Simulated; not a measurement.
# La_Al in AlN (P6_3mc), charge 0

How does the lattice of AlN (P6_3mc) respond to La_Al at charge 0, and which states lie at the filling edge? The model is a cell of 72 host atoms with 1 Al taken out and 1 La put in.

Method: plane-wave PAW DFT, r2SCAN; relaxation and single points of a defect supercell.

### 1. The structure

The cell holds 72 atoms: 35 Al, 36 N and 1 La. Its edges and angles: a = 9.320 Å, b = 9.320 Å, c = 9.956 Å, α = 90.0°, β = 90.0°, γ = 120.0°. It derives from AlN (space group P6_3mc). Nearest the centre at fractional (0.444, 0.556, 0.500): La34 at 0.00 Å, N11 at 1.89 Å, N43 at 1.89 Å, N35 at 1.89 Å, N40 at 1.90 Å, Al9 at 3.07 Å, Al13 at 3.07 Å, Al41 at 3.07 Å.

Structure file:

```xyz
72
Lattice="9.3196 0.0000 0.0000 -4.6598 8.0710 0.0000 0.0000 0.0000 9.9565" Properties=species:S:1:pos:R:3 pbc="T T T"
Al    1.5533    0.8968    2.4852
Al    0.0000    1.7936    4.9743
N     1.5533    0.8968    4.3848
N     0.0000    1.7936    1.8957
Al    1.5533    0.8968    7.4634
Al    0.0000    1.7936    9.9525
N     1.5533    0.8968    9.3631
N     0.0000    1.7936    6.8739
Al    0.0000    3.5871    2.4852
Al   -1.5533    4.4839    4.9743
N     0.0000    3.5871    4.3848
N    -1.5533    4.4839    1.8957
Al    0.0000    3.5871    7.4634
Al   -1.5533    4.4839    9.9525
N     0.0000    3.5871    9.3631
N    -1.5533    4.4839    6.8739
Al   -1.5533    6.2774    2.4852
Al   -3.1065    7.1742    4.9743
N    -1.5533    6.2774    4.3848
N    -3.1065    7.1742    1.8957
Al   -1.5533    6.2774    7.4634
Al   -3.1065    7.1742    9.9525
N    -1.5533    6.2774    9.3631
N    -3.1065    7.1742    6.8739
Al    4.6598    0.8968    2.4852
Al    3.1065    1.7936    4.9743
N     4.6598    0.8968    4.3848
N     3.1065    1.7936    1.8957
Al    4.6598    0.8968    7.4634
Al    3.1065    1.7936    9.9525
N     4.6598    0.8968    9.3631
N     3.1065    1.7936    6.8739
Al    3.1065    3.5871    2.4852
La    1.5533    4.4839    4.9743
N     3.1065    3.5871    4.3848
N     1.5533    4.4839    1.8957
Al    3.1065    3.5871    7.4634
Al    1.5533    4.4839    9.9525
N     3.1065    3.5871    9.3631
N     1.5533    4.4839    6.8739
Al    1.5533    6.2774    2.4852
Al    0.0000    7.1742    4.9743
N     1.5533    6.2774    4.3848
N     0.0000    7.1742    1.8957
Al    1.5533    6.2774    7.4634
Al    0.0000    7.1742    9.9525
N     1.5533    6.2774    9.3631
N     0.0000    7.1742    6.8739
Al    7.7663    0.8968    2.4852
Al    6.2130    1.7936    4.9743
N     7.7663    0.8968    4.3848
N     6.2130    1.7936    1.8957
Al    7.7663    0.8968    7.4634
Al    6.2130    1.7936    9.9525
N     7.7663    0.8968    9.3631
N     6.2130    1.7936    6.8739
Al    6.2130    3.5871    2.4852
Al    4.6598    4.4839    4.9743
N     6.2130    3.5871    4.3848
N     4.6598    4.4839    1.8957
Al    6.2130    3.5871    7.4634
Al    4.6598    4.4839    9.9525
N     6.2130    3.5871    9.3631
N     4.6598    4.4839    6.8739
Al    4.6598    6.2774    2.4852
Al    3.1065    7.1742    4.9743
N     4.6598    6.2774    4.3848
N     3.1065    7.1742    1.8957
Al    4.6598    6.2774    7.4634
Al    3.1065    7.1742    9.9525
N     4.6598    6.2774    9.3631
N     3.1065    7.1742    6.8739
```

Known beforehand: the electronic dielectric constant, (4.49, 4.49, 4.72), and the static one, (8.15, 8.15, 9.65), computed on the host (DFPT, PBEsol, on the r2SCAN cell), and a cell off the functional's own equilibrium shifts the ionic part.

The cell's shortest repeat is 9.3 Å.

### 2. Relaxing the atoms, r2SCAN

Each atom starts 0.05 Å or so off its site in a random direction: a symmetric start keeps its symmetry, and would miss off-centre moves and Jahn–Teller distortions. Forces are taken at one point at (¼, ¼, ¼).

The input, q0.relax/input.yaml:

```yaml
crystal:
  lattice:
    - [3.10652185, 3.0e-08, 0.0]
    - [-1.55326095, 2.69032682, 0.0]
    - [0.0, 0.0, 4.97823886]
  atoms:
    - { symbol: Al, position: [0.66666667, 0.33333333, 0.49920333] }
    - { symbol: Al, position: [0.33333333, 0.66666667, 0.99920333] }
    - { symbol: "N", position: [0.66666667, 0.33333333, 0.88079667] }
    - { symbol: "N", position: [0.33333333, 0.66666667, 0.38079667] }
  supercell: [3, 3, 2]
  defects: [{ substitution: { at: 33, symbol: La } }]
basis:
  ecutwfc: 500
  xc_grid: 2
hamiltonian:
  xc: r2scan
  pseudopotentials: { kind: paw, paw: { folder: soft_1 } }
kpoints:
  mp_grid: { grid: [1, 1, 1], shift: [0.25, 0.25, 0.25] }
scf:
  occupations: { method: fixed }
  max_iter: 80
output:
  forces: true
  charged_corrections: { epsilon: [4.49, 4.49, 4.72], static_epsilon: [8.15, 8.15, 9.65] }
relax:
  f_tol: 0.02
  max_steps: 80
  random_displacement: { amplitude: 0.05, seed: 511 }
checkpoint:
  write: "../q0.relax.run"
  compress: false
  write_wavefunctions: true
  write_every: 100000
```

Run with:

```bash
$ dft run input.yaml --threads 4 --pin off --max-ram 7536MiB --backend cpu --events-out ev --progress --plain --runs-dir out
```

Numbers of over 12 decimals in the logs are rounded to 6 here.

Output:

```text
[... repeated set-up lines and file paths are left out, and long positions are rounded to six places ...]
Engine: dft, aarch64-unknown-linux-gnu
Pseudopotentials: kind: paw
Pseudopotential: Al, paw, valence charge 3, recommended cutoff 500 eV (meta_gga), soft_1/Al.paw
Pseudopotential: N, paw, valence charge 5, recommended cutoff 500 eV (meta_gga), soft_1/N.paw
Pseudopotential: La, paw, valence charge 11, recommended cutoff 500 eV (meta_gga), soft_1/La.paw
Functional definition: r2SCAN
  parameter k0 = 0.174
  parameter k1 = 0.065
  parameter a1 = 4.9479
  exchange = r2scan_x(k0 = k0, k1 = k1, a1 = a1)
  correlation = r2scan_c
Crystal: 72 atoms, lattice volume = 748.907 Å³
Basis set: ecut = 500 eV, 18913 PW (Γ), exchange–correlation on 144×144×150 points (8 copies of the dense FFT grid, shifted against one another)
Bands: 220, of which v1, the nominal top of the filled ones, is band 148 counted from 1 (147 counted from 0)
Symmetry: 1 space group operations
k-points: 1
Non-local potential: Al, projectors of the file, l = 0: 2, l = 1: 2, l = 2: 1
Non-local potential: N, projectors of the file, l = 0: 2, l = 1: 2, l = 2: 1
Non-local potential: La, projectors of the file, l = 0: 3, l = 1: 2, l = 2: 2, l = 3: 3
PAW form: soft (Blöchl's): semilocal exchange-correlation on the pseudo side does not see the compensation charge
PAW frozen core: Al, regenerated for the run's functional (the file was generated under x = pbe(κ = 0.804, μ = 0.219515), c = pbe(β = 0.066725))
PAW frozen core: N, regenerated for the run's functional (the file was generated under x = pbe(κ = 0.804, μ = 0.219515), c = pbe(β = 0.066725))
PAW frozen core: La, regenerated for the run's functional (the file was generated under x = pbe(κ = 0.804, μ = 0.219515), c = pbe(β = 0.066725))
PAW one-centre angular grid: Al, 302 points (default); XC on 160 Gauss nodes
PAW one-centre angular grid: N, 302 points (default); XC on 160 Gauss nodes
PAW one-centre angular grid: La, 974 points (default); XC on 160 Gauss nodes
Initial density: superposition of atomic densities (chi_scale 0.1, normalization cell, long waves kept (reshape's long-wave potential 0.25 eV rms))
Initial wavefunctions: pseudopotential atomic-orbital guess
Functional: x = r2scan, c = r2scan; τ floored in thin density (d = 2e-4 eV/Å³)
SCF iter   1: F=—  HF=-39183.888620 eV  |F-HF|=—  |Δ(HF+E_count)|=         —  Δρ=1.36e-1  dr2=1.92e2  dr2_τ=2.02e1  ethr=3.10e-3  ⟨swp⟩=4.0  Hψ=715  notcnv=0  defer=66
preconditioner: auto → Resta (q_TF=auto, 2.337 Å⁻¹)  ε∞=3.6  [insulator: Δε(μ)=2.691 eV  Ē_g=14.520 eV  n_scr=162 (ndim 8)  ℏωp=23.3 eV  f_vac=0.000  ε∞_Penn≈3.6]
SCF iter   2: F=—  HF=-39135.288230 eV  |F-HF|=—  |Δ(HF+E_count)|=    4.86e1  Δρ=4.85e-2  dr2=1.73e1  dr2_τ=3.36e0  ethr=3.10e-3  ⟨swp⟩=4.0  Hψ=395  notcnv=0  defer=69
SCF iter   3: F=—  HF=-39137.915665 eV  |F-HF|=—  |Δ(HF+E_count)|=    2.63e0  Δρ=2.37e-2  dr2=2.89e0  dr2_τ=1.80e-1  ethr=3.10e-3  ⟨swp⟩=4.0  Hψ=395  notcnv=0  defer=67
SCF iter   4: F=—  HF=-39138.214408 eV  |F-HF|=—  |Δ(HF+E_count)|=   2.99e-1  Δρ=5.65e-3  dr2=2.15e-1  dr2_τ=4.94e-2  ethr=9.75e-4  ⟨swp⟩=3.0  Hψ=385  notcnv=0  defer=64
SCF iter   5: F=—  HF=-39138.185559 eV  |F-HF|=—  |Δ(HF+E_count)|=   2.88e-2  Δρ=1.33e-3  dr2=1.04e-2  dr2_τ=2.04e-3  ethr=7.27e-5  ⟨swp⟩=3.0  Hψ=308  notcnv=0  defer=70
SCF iter   6: F=—  HF=-39138.187111 eV  |F-HF|=—  |Δ(HF+E_count)|=   1.55e-3  Δρ=3.96e-4  dr2=9.79e-4  dr2_τ=1.41e-4  ethr=3.50e-6  ⟨swp⟩=2.0  Hψ=377  notcnv=0  defer=70
SCF iter   7: F=—  HF=-39138.186879 eV  |F-HF|=—  |Δ(HF+E_count)|=   2.32e-4  Δρ=9.24e-5  dr2=6.29e-5  dr2_τ=6.08e-6  ethr=3.31e-7  ⟨swp⟩=2.0  Hψ=307  notcnv=0  defer=70
SCF iter   8: F=-39138.186883 eV  HF=-39138.186889 eV  |F-HF|=6.23e-6  |Δ(HF+E_count)|=   1.06e-5  Δρ=3.73e-5  dr2=9.61e-6  dr2_τ=1.67e-6  ethr=3.38e-9  ⟨swp⟩=5.0  Hψ=669  notcnv=0
SCF 1 converged in 8 iterations: F = -39138.186883 eV  dr2 = 9.61e-6
  greatest PAW one-centre occupation: 0.961 electrons in one spin orbital (limit 2), on the La atom at site 33 (counted from 0), in its partial waves of l = 0
relax step   1: F+E_penalty+E_count = -39138.18688300 eV  Δ(F+E_penalty+E_count) = +0.000e0 eV  max|allowed force component| = 1.086e1 eV/Å  Δτ_max = 0.0000 Å  (8 SCF iters, dr2 threshold 1.00e-5 eV, accepted)
[... the SCF cycles and remarks between the steps are left out from here to the last step ...]
relax step   2: F+E_penalty+E_count = -39144.87091263 eV  Δ(F+E_penalty+E_count) = -6.684e0 eV  max|allowed force component| = 3.618e0 eV/Å  Δτ_max = 0.1948 Å  (6 SCF iters, dr2 threshold 1.00e-4 eV, accepted)
relax step   3: F+E_penalty+E_count = -39147.02456097 eV  Δ(F+E_penalty+E_count) = -2.154e0 eV  max|allowed force component| = 3.844e-1 eV/Å  Δτ_max = 0.1957 Å  (6 SCF iters, dr2 threshold 1.00e-4 eV, accepted)
relax step   4: F+E_penalty+E_count = -39147.10946766 eV  Δ(F+E_penalty+E_count) = -8.491e-2 eV  max|allowed force component| = 4.391e-1 eV/Å  Δτ_max = 0.0836 Å  (6 SCF iters, dr2 threshold 9.24e-6 eV, accepted)
relax step   5: F+E_penalty+E_count = -39147.11047321 eV  Δ(F+E_penalty+E_count) = -1.006e-3 eV  max|allowed force component| = 4.579e-1 eV/Å  Δτ_max = 0.0460 Å  (5 SCF iters, dr2 threshold 1.21e-5 eV, accepted)
relax step   6: F+E_penalty+E_count = -39147.11761589 eV  Δ(F+E_penalty+E_count) = -7.143e-3 eV  max|allowed force component| = 3.986e-2 eV/Å  Δτ_max = 0.0167 Å  (4 SCF iters, dr2 threshold 1.00e-4 eV, accepted)
relax step   7: F+E_penalty+E_count = -39147.11761730 eV  Δ(F+E_penalty+E_count) = -1.406e-6 eV  max|allowed force component| = 3.929e-2 eV/Å  Δτ_max = 0.0000 Å  (4 SCF iters, accepted)
relax step   8: F+E_penalty+E_count = -39147.11751162 eV  Δ(F+E_penalty+E_count) = +1.057e-4 eV  max|allowed force component| = 4.418e-2 eV/Å  Δτ_max = 0.0074 Å  (5 SCF iters, rejected (line search))
SCF iter   1: F=—  HF=-39147.118224 eV  |F-HF|=—  |Δ(HF+E_count)|=         —  Δρ=2.45e-4  dr2=4.69e-4  dr2_τ=1.19e-3  ethr=1.52e-6  ⟨swp⟩=5.0  Hψ=431  notcnv=0  defer=70
SCF iter   2: F=—  HF=-39147.118325 eV  |F-HF|=—  |Δ(HF+E_count)|=   1.01e-4  Δρ=1.32e-4  dr2=1.15e-4  dr2_τ=4.07e-6  ethr=1.59e-7  ⟨swp⟩=2.0  Hψ=376  notcnv=0  defer=70
SCF iter   3: F=—  HF=-39147.118300 eV  |F-HF|=—  |Δ(HF+E_count)|=   2.51e-5  Δρ=3.74e-5  dr2=1.03e-5  dr2_τ=2.22e-6  ethr=3.89e-8  ⟨swp⟩=2.0  Hψ=300  notcnv=0  defer=67
SCF iter   4: F=—  HF=-39147.117773 eV  |F-HF|=—  |Δ(HF+E_count)|=   5.27e-4  Δρ=1.06e-5  dr2=5.31e-7  dr2_τ=4.77e-8  ethr=3.50e-9  ⟨swp⟩=2.0  Hψ=300  notcnv=0  defer=67
SCF iter   5: F=-39147.117773 eV  HF=-39147.117773 eV  |F-HF|=1.80e-8  |Δ(HF+E_count)|=   2.94e-7  Δρ=2.60e-6  dr2=4.93e-8  dr2_τ=8.81e-9  ethr=3.38e-11  ⟨swp⟩=4.0  Hψ=668  notcnv=0
SCF 9 converged in 5 iterations: F = -39147.117773 eV  dr2 = 4.93e-8
relax step   9: F+E_penalty+E_count = -39147.11777348 eV  Δ(F+E_penalty+E_count) = -1.562e-4 eV  max|allowed force component| = 7.276e-3 eV/Å  Δτ_max = 0.0020 Å  (5 SCF iters, accepted)
NSCF: frozen V_eff on 1 k-points
the band table was solved once a step of the walk had ended and its energy, with any forces and stress, was formed, with the checks that follow a solve (1206 applications of the Hamiltonian). They found nothing against the state; [...]
iter 1 solved again at ethr=1.67e-11 eV; its pass at ethr=3.10e-3 eV (dr2=4.94e-8 eV) is discarded
SCF iter   1: F=—  HF=-39147.117773 eV  |F-HF|=—  |Δ(HF+E_count)|=         —  Δρ=2.60e-6  dr2=4.93e-8  dr2_τ=8.81e-9  ethr=1.67e-11  ⟨swp⟩=1.0  Hψ=610  notcnv=0
SCF iter   2: F=-39147.117773 eV  HF=-39147.117773 eV  |F-HF|=3.64e-9  |Δ(HF+E_count)|=   2.67e-9  Δρ=1.09e-6  dr2=8.36e-9  dr2_τ=1.13e-9  ethr=1.66e-11  ⟨swp⟩=3.0  Hψ=520  notcnv=0
SCF 10 converged in 2 iterations: F = -39147.117773 eV  dr2 = 8.36e-9
NSCF: frozen V_eff on 1 k-points
the band table was solved once a step of the walk had ended and its energy, with any forces and stress, was formed, with the checks that follow a solve (772 applications of the Hamiltonian). They found nothing against the state; [...]
SCF converged after 2 iterations
Free energy (F): -39147.117773 eV
Harris-Foulkes:  -39147.117773 eV  (|F-HF|=3.64e-9)
Internal energy: -39147.117773 eV  (E = F + TS)
E sigma→0 (E₀):  -39147.117773 eV
Fermi energy:    7.838051 eV
--- Per-component energies (eV) ---
  E_band       = 455.457463
  E_kinetic    = 5875.206561
  E_local      = -7831.956931  (includes V_loc(G=0)·N_el)
  E_nonlocal   = 1651.166096
  E_hartree    = 2935.275477
  E_xc         = -3577.534610
  E_vxc        = -4385.204437  (∫ρ·V_xc dr)
  E_paw        = -26746.084847  (= ΣΔE_a)
  E_vpaw       = -957.925376  (= ΣTr[D̂ρ^β])
  E_aug_tail   = 0.000329  (compensation charges beyond the density's cutoff)
  E_vtau       = 233.620375  (kinetic-family band-sum trace: ∫τ·v_τ [+ j·A + Jᵃ·Aᵃ] dr)
  E_ewald      = -11450.089954
  E_core_change = -3.099893  (= ΣΔE_core)
  E_smearing   = -0.000000  (= −TS)
  E_closure    = 0.000000  (closes the sum)
  Σ components = -39147.117773   (vs F -39147.117773, Δ=0.00e0)
--- Forces (eV/Å), atoms counted from 1 ---
  atom   1  Al    -0.00016869     0.00030989    -0.00167592
  atom   2  Al     0.00277732     0.00104341    -0.00217407
  [... 6 atoms left out ...]
  atom   9  Al     0.00120340     0.00014674     0.00222815
  [... 1 atom left out ...]
  atom  11  N     -0.00516232    -0.00201967     0.00055218
  [... 1 atom left out ...]
  atom  13  Al    -0.00038065    -0.00038233     0.00315845
  [... 20 atoms left out ...]
  atom  34  La     0.00389249    -0.00091602    -0.00715891
  atom  35  N     -0.00467306     0.00338196     0.00127503
  [... 1 atom left out ...]
  atom  37  Al    -0.00056118    -0.00038123     0.00428725
  [... 2 atoms left out ...]
  atom  40  N      0.00029691     0.00007531    -0.00532265
  atom  41  Al     0.00045883    -0.00065110     0.00097042
  [... 1 atom left out ...]
  atom  43  N      0.00060519     0.00031128    -0.00013135
  [... 1 atom left out ...]
  atom  45  Al     0.00013322    -0.00002014     0.00303615
  [... 27 atoms left out ...]
  max |Σ_I F_I| component: 1.03e-2 eV/Å
--- Band table (eV) ---
  k-point 0: bands = ["-22.7795", "-8.5861", "-8.5044", "-8.4415", [... 212 left out ...] "17.8838", "17.9108", "18.0017", "18.0455"]
--- Relaxed structure (9 steps of the walk, 8 accepted, 0 SCFs on fresh bases) ---
  F+E_penalty+E_count = -39147.11777348 eV   max|allowed force component| = 7.276e-3 eV/Å
  atoms:
    - { symbol: Al, position: [0.221551, 0.110219, 0.249726] }
    - { symbol: Al, position: [0.103891, 0.218188, 0.498010] }
    [... 6 atoms left out ...]
    - { symbol: Al, position: [0.214583, 0.440578, 0.241252] }
    [... 1 atom left out ...]
    - { symbol: N, position: [0.184956, 0.426253, 0.425600] }
    [... 1 atom left out ...]
    - { symbol: Al, position: [0.216142, 0.441379, 0.764048] }
    [... 20 atoms left out ...]
    - { symbol: La, position: [0.445203, 0.553821, 0.506105] }
    - { symbol: N, position: [0.574255, 0.424661, 0.425051] }
    [... 1 atom left out ...]
    - { symbol: Al, position: [0.557848, 0.441171, 0.764318] }
    [... 2 atoms left out ...]
    - { symbol: N, position: [0.444091, 0.554959, 0.738775] }
    - { symbol: Al, position: [0.558429, 0.784418, 0.241264] }
    [... 1 atom left out ...]
    - { symbol: N, position: [0.572808, 0.814139, 0.425605] }
    [... 1 atom left out ...]
    - { symbol: Al, position: [0.557630, 0.782885, 0.764048] }
    [... 27 atoms left out ...]
```

It took 2 min on 4 threads of Arm Neoverse V1, shared host; peak memory 1.7 GiB.

Step by step:

| step | energy less that of the first step (eV) | largest force component (eV/Å) |
| --- | --- | --- |
| 1 | 0.0000 | 10.8588 |
| 2 | -6.6840 | 3.6181 |
| 3 | -8.8377 | 0.3844 |
| 4 | -8.9226 | 0.4391 |
| 5 | -8.9236 | 0.4579 |
| 6 | -8.9307 | 0.0399 |
| 7 | -8.9307 | 0.0393 |
| 8 | -8.9306 | 0.0442 |
| 9 | -8.9309 | 0.0073 |

Relaxation step 8 was tried and not accepted.

The atoms that moved most (Å, from the sites as typed, ahead of the random displacement, the mean shift of all atoms taken out):

| atom | dx | dy | dz | length |
| --- | --- | --- | --- | --- |
| N40 | 0.002 | -0.001 | 0.477 | 0.477 |
| N35 | 0.269 | -0.155 | -0.157 | 0.348 |
| N43 | -0.007 | 0.298 | -0.152 | 0.334 |
| N11 | -0.260 | -0.143 | -0.152 | 0.333 |
| Al37 | 0.039 | -0.022 | 0.142 | 0.149 |
| Al45 | -0.002 | 0.045 | 0.139 | 0.147 |
| Al13 | -0.040 | -0.021 | 0.139 | 0.147 |
| N15 | -0.049 | -0.025 | 0.106 | 0.119 |

The largest force component ends at 0.0073 eV/Å, within the tolerance of 0.02 eV/Å. The energy fell by 8.93 eV, counted from the randomly displaced start.

Neighbours of La34 at the end:

| atom | distance (Å) |
| --- | --- |
| N35 | 2.235 |
| N11 | 2.248 |
| N43 | 2.249 |
| N40 | 2.317 |
| N36 | 3.104 |
| Al58 | 3.145 |
| Al26 | 3.146 |
| Al37 | 3.149 |
| Al66 | 3.156 |
| Al2 | 3.156 |
| Al13 | 3.164 |
| Al45 | 3.164 |
| Al10 | 3.172 |
| Al42 | 3.172 |

[end of part 1 of 2]

[Logs are printed without paths, hosts, clocks, repeated set-up lines and the standing remarks that a program may print on its own settings, such as how far it seeks lower states.]

[Hosts, paths, dates, database ids (printed as entryN), source tags and the programs' standing remarks are cut or masked in the printed files.]

[A defect's name tells the site on which it was built; relaxed atoms can leave that site.]

[For some hosts the program warned that the k-mesh of the response run may be too coarse for force constants and the static dielectric constant; such warnings are not shown here.]
